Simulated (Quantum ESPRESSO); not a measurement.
# CdSe (Cadmoselite): functionals and potentials for phonons, part 2 of 5

How much do the vibrations of CdSe (Cadmoselite) move from one level of theory to another?

Quantum ESPRESSO 7.5; DFT LDA, scalar-relativistic, plane waves, GBRV ultrasoft pseudopotentials.

So far. Step 2 (A probe with smearing): A gap of 0.40 eV opens on this mesh, so the crystal is taken as an insulator; the start stands at -1.8 GPa. Step 4 (Ground state): The cell stands at 0.065 GPa, close enough for phonons.

The database entry behind the starting cell differs from later determinations by our own check (inner coordinate of an old entry), so it need not match the best structure at ambient conditions.

## Step 5: Linear response at Γ

At q = 0 one unit cell holds all displacements; symmetry groups them into irreducible representations that are solved one by one. The response to a field gives ε∞ and the Born charges, which polar modes need.

Contents of ph.in:

```
phonons
&inputph
   prefix = 'x'
   outdir = './tmp'
   fildyn = 'g.dyn'
   tr2_ph = 1.0d-18
   epsil = .true.
/
0.000000000000 0.000000000000 0.000000000000
```

On the command line:

```bash
OMP_NUM_THREADS=1 mpirun -n 8 ph.x -nk 8 -in ph.in > ph.out
```

The program printed:

```text
[banners, grids, parts of the stress and lines that vanish by symmetry left out]
[banner, memory and clock lines left out]
Program PHONON v.7.5

     ./tmp/x.save/

     IMPORTANT: XC functional enforced from input :
     Exchange-correlation= PZ
                           (   1   1   0   0   0   0   0)
     Any further DFT definition will be discarded
     Please, verify this is what you really want

     G-vector sticks info

     Check: negative core charge=   -0.000001

     negative rho (up, down):  3.980E-02 0.000E+00
     Reading collected, re-writing distributed wavefunctions in ./tmp/

     Number and degeneracy of irreps per q-point
       N         xq(1)         xq(2)         xq(3)   N irreps
       1   0.000000000   0.000000000   0.000000000       8
        1   1   1   1   2   2   2   2

     Calculation of q =    0.0000000   0.0000000   0.0000000

     phonons

     bravais-lattice index     =            4
     lattice parameter (alat)  =       8.0283  a.u.
     unit-cell volume          =     732.1075 (a.u.)^3
     number of atoms/cell      =            4
     number of atomic types    =            2
     kinetic-energy cut-off    =      40.0000  Ry
     charge density cut-off    =     240.0000  Ry
     convergence threshold     =      1.0E-18
     beta                      =       0.7000
     number of iterations used =            4
     Exchange-correlation= PZ
                           (   1   1   0   0   0   0   0)

     celldm(1)=    8.02826  celldm(2)=    0.00000  celldm(3)=    1.63373
     celldm(4)=    0.00000  celldm(5)=    0.00000  celldm(6)=    0.00000

     crystal axes: (cart. coord. in units of alat)
               a(1) = (  1.0000  0.0000  0.0000 )
               a(2) = ( -0.5000  0.8660  0.0000 )
               a(3) = (  0.0000  0.0000  1.6337 )

     reciprocal axes: (cart. coord. in units 2 pi/alat)
               b(1) = (  1.0000  0.5774 -0.0000 )
               b(2) = (  0.0000  1.1547  0.0000 )
               b(3) = (  0.0000 -0.0000  0.6121 )

     Atoms inside the unit cell:

     Cartesian axes

     site n.  atom      mass           positions (alat units)
        1  Cd    112.4140   tau(    1) = (   -0.00000    0.57735    0.00790  )
        2  Cd    112.4140   tau(    2) = (    0.50000    0.28868    0.82476  )
        3  Se     78.9710   tau(    3) = (   -0.00000    0.57735    0.62109  )
        4  Se     78.9710   tau(    4) = (    0.50000    0.28868    1.43796  )

     Computing dynamical matrix for
                    q = (   0.0000000   0.0000000   0.0000000 )

     13 Sym.Ops. (with q -> -q+G )

     G cutoff =  391.8266  (  46013 G-vectors)     FFT grid: ( 40, 40, 72)
     G cutoff =  261.2177  (  24875 G-vectors)  smooth grid: ( 36, 36, 54)
     number of k points=    21
                       cart. coord. in units 2pi/alat
        k(    1) = (   0.0000000   0.0000000   0.0000000), wk =   0.0138889
        k(    2) = (   0.0000000   0.0000000   0.1530239), wk =   0.0277778
        k(    3) = (   0.0000000   0.0000000  -0.3060479), wk =   0.0138889
        [... further k-points left out ...]

     PseudoPot. # 1 for Cd read from file:
     ./pseudo/Cd.upf
     Pseudo is Ultrasoft + core correction, Zval = 12.0

     PseudoPot. # 2 for Se read from file:
     ./pseudo/Se.upf
     Pseudo is Ultrasoft + core correction, Zval =  6.0

     Mode symmetry, C_6v (6mm)  point group:

     Electric field:
     Dielectric constant
     Born effective charges as d Force / d E

     Atomic displacements:
     There are    8 irreducible representations

     Representation     1      1 modes -  To be done

     Representation     2      1 modes -  To be done

     Representation     3      1 modes -  To be done

     Representation     4      1 modes -  To be done

     Representation     5      2 modes -  To be done

     Representation     6      2 modes -  To be done

     Representation     7      2 modes -  To be done

     Representation     8      2 modes -  To be done

     Alpha used in Ewald sum =   2.2000

     negative rho (up, down):  3.980E-02 0.000E+00

     Electric Fields Calculation

      iter #   1   av.it.:   7.3
      thresh= 1.000E-02 alpha_mix =  0.700 |ddv_scf|^2 =  1.124E-07

      [... iterations left out ...]
      iter #  10   av.it.:  16.8
      thresh= 1.570E-10 alpha_mix =  0.700 |ddv_scf|^2 =  3.132E-19

     End of electric fields calculation

          Dielectric constant in cartesian axis

          (      32.325884766      -0.000000000       0.000000000 )
          (      -0.000000000      32.325884766       0.000000000 )
          (       0.000000000       0.000000000      25.044511055 )

          Effective charges (d Force / dE) in cartesian axis without acoustic sum rule applied (asr)

           atom    1  Cd    Mean Z*:        2.43459
      Ex  (        2.40000        0.00000        0.00000 )
      Ey  (        0.00000        2.40000       -0.00000 )
      Ez  (        0.00000       -0.00000        2.50377 )
           atom    2  Cd    Mean Z*:        2.43459
      Ex  (        2.40000        0.00000       -0.00000 )
      Ey  (        0.00000        2.40000       -0.00000 )
      Ez  (        0.00000       -0.00000        2.50377 )
           atom    3  Se    Mean Z*:       -2.59791
      Ex  (       -2.59271       -0.00000        0.00000 )
      Ey  (       -0.00000       -2.59271        0.00000 )
      Ez  (        0.00000        0.00000       -2.60831 )
           atom    4  Se    Mean Z*:       -2.59791
      Ex  (       -2.59271       -0.00000        0.00000 )
      Ey  (        0.00000       -2.59271        0.00000 )
      Ez  (        0.00000        0.00000       -2.60831 )

          Effective charges Sum: Mean:       -0.32665
             -0.38543        0.00000        0.00000
             -0.00000       -0.38543       -0.00000
             -0.00000       -0.00000       -0.20909

          Effective charges (d Force / dE) in cartesian axis with asr applied:
           atom    1  Cd    Mean Z*:        2.51625
      E*x (        2.49636        0.00000        0.00000 )
      E*y (        0.00000        2.49636       -0.00000 )
      E*z (        0.00000       -0.00000        2.55604 )
           atom    2  Cd    Mean Z*:        2.51625
      E*x (        2.49636        0.00000       -0.00000 )
      E*y (       -0.00000        2.49636        0.00000 )
      E*z (        0.00000       -0.00000        2.55604 )
           atom    3  Se    Mean Z*:       -2.51625
      E*x (       -2.49636       -0.00000        0.00000 )
      E*y (       -0.00000       -2.49636        0.00000 )
      E*z (        0.00000        0.00000       -2.55604 )
           atom    4  Se    Mean Z*:       -2.51625
      E*x (       -2.49636       -0.00000        0.00000 )
      E*y (        0.00000       -2.49636        0.00000 )
      E*z (        0.00000        0.00000       -2.55604 )

     Representation #   1 mode #   1

     Self-consistent Calculation

      iter #   1   av.it.:   5.0
      thresh= 1.000E-02 alpha_mix =  0.700 |ddv_scf|^2 =  2.233E-07

      [... iterations left out ...]
      iter #  10   av.it.:  15.1
      thresh= 2.188E-10 alpha_mix =  0.700 |ddv_scf|^2 =  3.851E-19

     End of self-consistent calculation

     Convergence has been achieved

     Representation #   2 mode #   2

     Self-consistent Calculation

      iter #   1   av.it.:   6.0
      thresh= 1.000E-02 alpha_mix =  0.700 |ddv_scf|^2 =  4.354E-06

      [... iterations left out ...]
      iter #  10   av.it.:  13.9
      thresh= 3.020E-10 alpha_mix =  0.700 |ddv_scf|^2 =  4.385E-19

     End of self-consistent calculation

     Convergence has been achieved

     Representation #   3 mode #   3

     Self-consistent Calculation

      iter #   1   av.it.:   6.9
      thresh= 1.000E-02 alpha_mix =  0.700 |ddv_scf|^2 =  5.885E-05

      [... iterations left out ...]
      iter #  12   av.it.:  12.9
      thresh= 2.611E-10 alpha_mix =  0.700 |ddv_scf|^2 =  5.369E-20

     End of self-consistent calculation

     Convergence has been achieved

     Representation #   4 mode #   4

     Self-consistent Calculation

[...]
[... iterations left out ...]
[...]
End of self-consistent calculation

     Convergence has been achieved

     Representation #   5 modes #   5   6

     Self-consistent Calculation

[...]
[... iterations left out ...]
[...]
End of self-consistent calculation

     Convergence has been achieved

     Representation #   6 modes #   7   8

     Self-consistent Calculation

[...]
[... iterations left out ...]
[...]
End of self-consistent calculation

     Convergence has been achieved

     Representation #   7 modes #   9  10

     Self-consistent Calculation

      iter #   1   av.it.:   6.0
      thresh= 1.000E-02 alpha_mix =  0.700 |ddv_scf|^2 =  1.320E-06

      [... iterations left out ...]
      iter #   8   av.it.:  15.8
      thresh= 3.890E-10 alpha_mix =  0.700 |ddv_scf|^2 =  8.745E-20

     End of self-consistent calculation

     Convergence has been achieved

     Representation #   8 modes #  11  12

     Self-consistent Calculation

      iter #   1   av.it.:   5.1
      thresh= 1.000E-02 alpha_mix =  0.700 |ddv_scf|^2 =  8.111E-08

      [... iterations left out ...]
      iter #   8   av.it.:  16.7
      thresh= 5.139E-10 alpha_mix =  0.700 |ddv_scf|^2 =  2.775E-19

     End of self-consistent calculation

     Convergence has been achieved

     Number of q in the star =    1
     List of q in the star:
          1   0.000000000   0.000000000   0.000000000

          Dielectric constant in cartesian axis

          (      32.325884766      -0.000000000       0.000000000 )
          (      -0.000000000      32.325884766       0.000000000 )
          (       0.000000000       0.000000000      25.044511055 )

          Effective charges (d Force / dE) in cartesian axis without acoustic sum rule applied (asr)

           atom    1  Cd    Mean Z*:        2.43459
      Ex  (        2.40000        0.00000        0.00000 )
      Ey  (        0.00000        2.40000       -0.00000 )
      Ez  (        0.00000       -0.00000        2.50377 )
           atom    2  Cd    Mean Z*:        2.43459
      Ex  (        2.40000        0.00000       -0.00000 )
      Ey  (        0.00000        2.40000       -0.00000 )
      Ez  (        0.00000       -0.00000        2.50377 )
           atom    3  Se    Mean Z*:       -2.59791
      Ex  (       -2.59271       -0.00000        0.00000 )
      Ey  (       -0.00000       -2.59271        0.00000 )
      Ez  (        0.00000        0.00000       -2.60831 )
           atom    4  Se    Mean Z*:       -2.59791
      Ex  (       -2.59271       -0.00000        0.00000 )
      Ey  (        0.00000       -2.59271        0.00000 )
      Ez  (        0.00000        0.00000       -2.60831 )

          Effective charges Sum: Mean:       -0.32665
             -0.38543        0.00000        0.00000
             -0.00000       -0.38543       -0.00000
             -0.00000       -0.00000       -0.20909

          Effective charges (d Force / dE) in cartesian axis with asr applied:
           atom    1  Cd    Mean Z*:        2.51625
      E*x (        2.49636        0.00000        0.00000 )
      E*y (        0.00000        2.49636       -0.00000 )
      E*z (        0.00000       -0.00000        2.55604 )
           atom    2  Cd    Mean Z*:        2.51625
      E*x (        2.49636        0.00000       -0.00000 )
      E*y (       -0.00000        2.49636        0.00000 )
      E*z (        0.00000       -0.00000        2.55604 )
           atom    3  Se    Mean Z*:       -2.51625
      E*x (       -2.49636       -0.00000        0.00000 )
      E*y (       -0.00000       -2.49636        0.00000 )
      E*z (        0.00000        0.00000       -2.55604 )
           atom    4  Se    Mean Z*:       -2.51625
      E*x (       -2.49636       -0.00000        0.00000 )
      E*y (        0.00000       -2.49636        0.00000 )
      E*z (        0.00000        0.00000       -2.55604 )

     Diagonalizing the dynamical matrix

     q = (    0.000000000   0.000000000   0.000000000 )

 **************************************************************************
     freq (    1) =      -0.176696 [THz] =      -5.893941 [cm-1]
     freq (    2) =      -0.176696 [THz] =      -5.893941 [cm-1]
     freq (    3) =      -0.175254 [THz] =      -5.845843 [cm-1]
     freq (    4) =       0.948206 [THz] =      31.628760 [cm-1]
     freq (    5) =       0.948206 [THz] =      31.628760 [cm-1]
     freq (    6) =       3.747875 [THz] =     125.015642 [cm-1]
     freq (    7) =       5.239235 [THz] =     174.762073 [cm-1]
     freq (    8) =       5.355608 [THz] =     178.643860 [cm-1]
     freq (    9) =       5.355608 [THz] =     178.643860 [cm-1]
     freq (   10) =       5.455745 [THz] =     181.984063 [cm-1]
     freq (   11) =       5.455745 [THz] =     181.984063 [cm-1]
     freq (   12) =       5.805046 [THz] =     193.635485 [cm-1]
 **************************************************************************

     Mode symmetry, C_6v (6mm)  point group:

     freq (   1-   1) =         -5.9  [cm-1]   --> A_1             I+R
     freq (   2-   3) =         -5.9  [cm-1]   --> E_1             I+R
     freq (   4-   5) =         31.6  [cm-1]   --> E_2             R
     freq (   6-   6) =        125.0  [cm-1]   --> B_1
     freq (   7-   7) =        174.8  [cm-1]   --> A_1             I+R
     freq (   8-   9) =        178.6  [cm-1]   --> E_1             I+R
     freq (  10-  11) =        182.0  [cm-1]   --> E_2             R
     freq (  12-  12) =        193.6  [cm-1]   --> B_1
```

Elapsed: 5.6 min, on 8 MPI ranks of Arm Neoverse V1, shared host.

Read from the output:

```yaml
miss_of_the_charge_sum_rule: 0.3854 e
largest_acoustic_frequency_at_the_zone_centre_before_the_sum_rule: -5.89 cm⁻¹
highest_optical_zone_centre_mode_no_lo_to_term: 193.6 cm⁻¹
lowest_optical_zone_centre_mode: 31.63 cm⁻¹
mean_high_frequency_dielectric_constant: 29.90
largest_born_charge_in_size_third_of_the_trace: 2.598 e
```

Born charge (rows field, columns displacement), before the sum rule (e), principal values of the symmetric part by kind of site:

```csv
atom,atoms with these values,low,middle,high,mean
Cd1,2,2.40,2.40,2.50,2.43
Se3,2,-2.61,-2.59,-2.59,-2.60
```

In full for Se3:

```
-2.59  0.00  0.00
 0.00 -2.59  0.00
 0.00  0.00 -2.61
```

High-frequency dielectric tensor:

```
32.33  0.00  0.00
 0.00 32.33  0.00
 0.00  0.00 25.04
```

The acoustic modes at Γ come out as far as 5.9 cm⁻¹ from zero, where they should vanish, a small numerical error; the Born charges miss their sum rule by 0.39 e, too much: mesh or cutoff is short for the field response.

## Step 6: Zone-centre analysis

A rigid shift of the crystal must cost nothing, but grids and finite bases break this; the acoustic sum rule is imposed before the matrix is diagonalised again. With Born charges the intensities follow, and the static dielectric tensor.

Contents of dynmat.in:

```
&input
   fildyn = 'g.dyn'
   asr = 'crystal'
   fileig = 'dynmat.eig'
   lperm = .true.
/
```

On the command line:

```bash
dynmat.x -in dynmat.in > dynmat.out
```

The program printed:

```text
[banner, memory and clock lines left out]
Program DYNMAT v.7.5

     Reading Dynamical Matrix from file g.dyn
     ...Force constants read
     ...epsilon and Z* read
     Acoustic Sum Rule: || Z*(ASR) - Z*(orig)|| =    2.919029E-01
     Acoustic Sum Rule: ||dyn(ASR) - dyn(orig)||=    4.415429E-04
     A direction for q was not specified:TO-LO splitting will be absent

     Polarizability (A^3 units)
     multiply by 0.094048 for Clausius-Mossotti correction
       270.440501   -0.000000    0.000000
        -0.000000  270.440501    0.000000
         0.000000    0.000000  207.579440

     IR activities are in (D/A)^2/amu units

# mode   [cm-1]    [THz]      IR
    1     -0.00   -0.0000    0.0000
    2     -0.00   -0.0000    0.0000
    3      0.00    0.0000    0.0000
    4     31.63    0.9482    0.0000
    5     31.63    0.9482    0.0000
    6    125.02    3.7479    0.0000
    7    174.76    5.2392    6.4991
    8    178.64    5.3555    6.1991
    9    178.64    5.3555    6.1991
   10    181.98    5.4557    0.0000
   11    181.98    5.4557    0.0000
   12    193.64    5.8050    0.0000

Electronic dielectric permittivity tensor (relative, adimensional)
        32.325885   -0.000000    0.000000
        -0.000000   32.325885    0.000000
         0.000000    0.000000   25.044511

 ... with zone-center polar mode contributions
        36.144816   -0.000000    0.000000
        -0.000000   36.144816   -0.000000
         0.000000   -0.000000   29.227975

[end of the log left out, with the tail of the file of modes that dynmat.x writes under the same name]
```

Wall time 0.45 s (1 thread).

Numbers from this step:

- mean static dielectric constant: 33.84

Unit eigenvectors of the mass-weighted matrix after the sum rule; no LO-TO term. Modes at Γ, with each element's share of the kinetic energy:

| mode | frequency (cm⁻¹) | symmetry | Cd % | Se % |
| --- | --- | --- | --- | --- |
| 1 | 0.0 | acoustic | 59 | 41 |
| 2 | 0.0 | acoustic | 59 | 41 |
| 3 | 0.0 | acoustic | 59 | 41 |
| 4 | 31.6 | E2 | 64 | 36 |
| 5 | 31.6 | E2 | 64 | 36 |
| 6 | 125.0 | B1 | 85 | 15 |
| 7 | 174.8 | A1 | 41 | 59 |
| 8 | 178.6 | E1 | 41 | 59 |
| 9 | 178.6 | E1 | 41 | 59 |
| 10 | 182.0 | E2 | 36 | 64 |
| 11 | 182.0 | E2 | 36 | 64 |
| 12 | 193.6 | B1 | 15 | 85 |

Displacements in mode 4 (31.6 cm⁻¹), the largest set to 1:
```
Cd1  1.00  0.15  0.00
Cd2 -1.00 -0.15  0.00
Se3 -0.89 -0.13  0.00
Se4  0.89  0.13  0.00
```

Displacements in mode 8 (178.6 cm⁻¹), the largest set to 1:
```
Cd1 -0.70 -0.35  0.00
Cd2 -0.70 -0.35  0.00
Se3  1.00  0.49  0.00
Se4  1.00  0.49  0.00
```

Degenerate modes summed, no LO-TO term. Lines of the infrared spectrum (strongest = 100):

```
position (cm⁻¹)  lines merged  label  IR intensity, relative
             32             2     E2                     0.0
            125             1     B1                     0.0
            175             1     A1                      52
            179             2     E1                     100
            182             2     E2                     0.0
            194             1     B1                     0.0
```

Static dielectric tensor (ions relaxed, fixed cell):

```
36.14  0.00  0.00
 0.00 36.14  0.00
 0.00  0.00 29.23
```

The rule moves no optical mode by more than 0.1 cm⁻¹.

## Step 7: The LO-TO splitting (1 0 0)

A longitudinal polar mode sets up a macroscopic field that stiffens it; the term hangs on the direction from which q goes to zero.

Contents of dynmat.in:

```
&input
   fildyn = 'g.dyn'
   asr = 'crystal'
   fileig = 'dynmat.eig'
   q(1) = 1.0
   q(2) = 0.0
   q(3) = 0.0
/
```

On the command line:

```bash
dynmat.x -in dynmat.in > dynmat.out
```

The program printed:

```text
[banner, memory and clock lines left out]
Program DYNMAT v.7.5

     Reading Dynamical Matrix from file g.dyn
     ...Force constants read
     ...epsilon and Z* read
     Acoustic Sum Rule: || Z*(ASR) - Z*(orig)|| =    2.919029E-01
     Acoustic Sum Rule: ||dyn(ASR) - dyn(orig)||=    4.415429E-04

     Polarizability (A^3 units)
     multiply by 0.094048 for Clausius-Mossotti correction
       270.440501   -0.000000    0.000000
        -0.000000  270.440501    0.000000
         0.000000    0.000000  207.579440

     IR activities are in (D/A)^2/amu units

# mode   [cm-1]    [THz]      IR
    1     -0.00   -0.0000    0.0000
    2     -0.00   -0.0000    0.0000
    3      0.00    0.0000    0.0000
    4     31.63    0.9482    0.0000
    5     31.63    0.9482    0.0000
    6    125.02    3.7479    0.0000
    7    174.76    5.2392    6.4991
    8    178.64    5.3555    6.1991
    9    181.98    5.4557    0.0000
   10    181.98    5.4557    0.0000
   11    188.90    5.6631    6.1991
   12    193.64    5.8050    0.0000

[end of the log left out, with the tail of the file of modes that dynmat.x writes under the same name]
```

Elapsed: 0.45 s, on 1 thread.

Numbers from this step:

| Item | Value |
| --- | --- |
| highest mode moved by the LO-TO term | 188.9 cm⁻¹ |

Zone-centre frequencies as printed; negative means imaginary. Modes:

```csv
mode,frequency (cm⁻¹)
1,0
2,0
3,0
4,31.63
5,31.63
6,125
7,174.8
8,178.6
9,182
10,182
11,188.9
12,193.6
```

The field moves one mode, from 179 to 189 cm⁻¹; the others stay.

(Continued in part 3 of 5.)

[Host names and launcher messages were left out of these logs when they were recorded.]

[Logs are printed without paths, hosts, clocks, repeated set-up lines and the standing remarks that a program may print on its own settings, such as how far it seeks lower states.]

[Hosts, paths, dates, database ids (printed as entryN), source tags and the programs' standing remarks are cut or masked in the printed files.]
